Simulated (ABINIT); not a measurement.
BN (P6_3mc), treated twice.

The database entry behind the starting cell has ideal inner coordinates that were not refined, so it need not match the best structure at ambient conditions.

The structure is hexagonal, space group P6_3mc (No. 186). Conventional cell: a = 2.536 Å, b = 2.536 Å, c = 4.199 Å, α = 90.00°, β = 90.00°, γ = 120.00°. Nearest to B lie 4 N at 1.56 to 1.57 Å. Nearest to N lie 4 B at 1.56 to 1.57 Å. Farther neighbours and most contacts between anions are not listed.

```xyz
4
Lattice="2.5360 0.0000 0.0000 -1.2680 2.1962 0.0000 0.0000 0.0000 4.1990" Properties=species:S:1:pos:R:3 pbc="T T T"
B     1.2680    0.7321    0.0000
B     0.0000    1.4642    2.0995
N     1.2680    0.7321    1.5746
N     0.0000    1.4642    3.6741
```

The cell and positions come from the Crystallography Open Database and are kept as given unless a step says otherwise. This is not the form that BN usually takes at ambient conditions.

The first (ABINIT, G0W0 on PBE, norm-conserving files, 6×6×4 mesh, 136 bands, screening to 244.9 eV, Godby-Needs plasmon pole) moved the gap on the mesh from 5.28 eV to 6.79 eV.

Question: What gap does the second give (ABINIT, G0W0 on PBE, norm-conserving files, 6×6×4 mesh, 136 bands, screening to 244.9 eV, contour deformation)?

6.86 eV, that is +0.07 eV from the first. These two treatments agree here; that need not hold for other pole counts or grids.

The 6×6×4 mesh is coarse for this cell, which bears on the long-range parts of exchange and screening.

Wall times in the study that this comes from, which may hold more runs than are used here (ABINIT, PBE, BN, 4 atoms, cutoff 36 Ha), all on 8 MPI ranks of Intel Xeon 6975P-C (Granite Rapids), shared host:

| run | k-mesh | bands | screening cutoff | frequencies | wall time |
| --- | --- | --- | --- | --- | --- |
| SCF | 9×9×6 | – | – | – | 4.3 s |
| states at fixed density | 6×6×4 | 144 | – | – | 7.6 s |
| screening | 6×6×4 | 136 | 9 Ha | plasmon pole | 37 s |
| G0W0 self-energy | 6×6×4 | 136 | 9 Ha | plasmon pole | 11 min |
| screening | 6×6×4 | 136 | 9 Ha | – | 2.2 min |
| G0W0 self-energy | 6×6×4 | 136 | 9 Ha | contour deformation | 6 min |

Each time is that of one step. Some steps read the files of earlier runs, which need not all be listed here.

[Paths, hosts, dates, memory and timing lines, banners, echoed tables and standing remarks are left out of the program output.]

[Logs are printed without paths, hosts, clocks, repeated set-up lines and the standing remarks that a program may print on its own settings, such as how far it seeks lower states.]

[Runs of the session that timed out or met a known fault of the program may be left out.]

[Hosts, paths, dates, database ids (printed as entryN), source tags and the programs' standing remarks are cut or masked in the printed files.]

[G0W0 gaps are taken among the corrected bands and points alone; a level outside them can change the order at an edge.]

[Where the unnamed code stands beside ABINIT at settings called matched, ABINIT's density can come from a denser mesh and the files from another edition; pairs whose starting gaps differed by over 0.03 eV were left out, so agreement reads better than it is.]
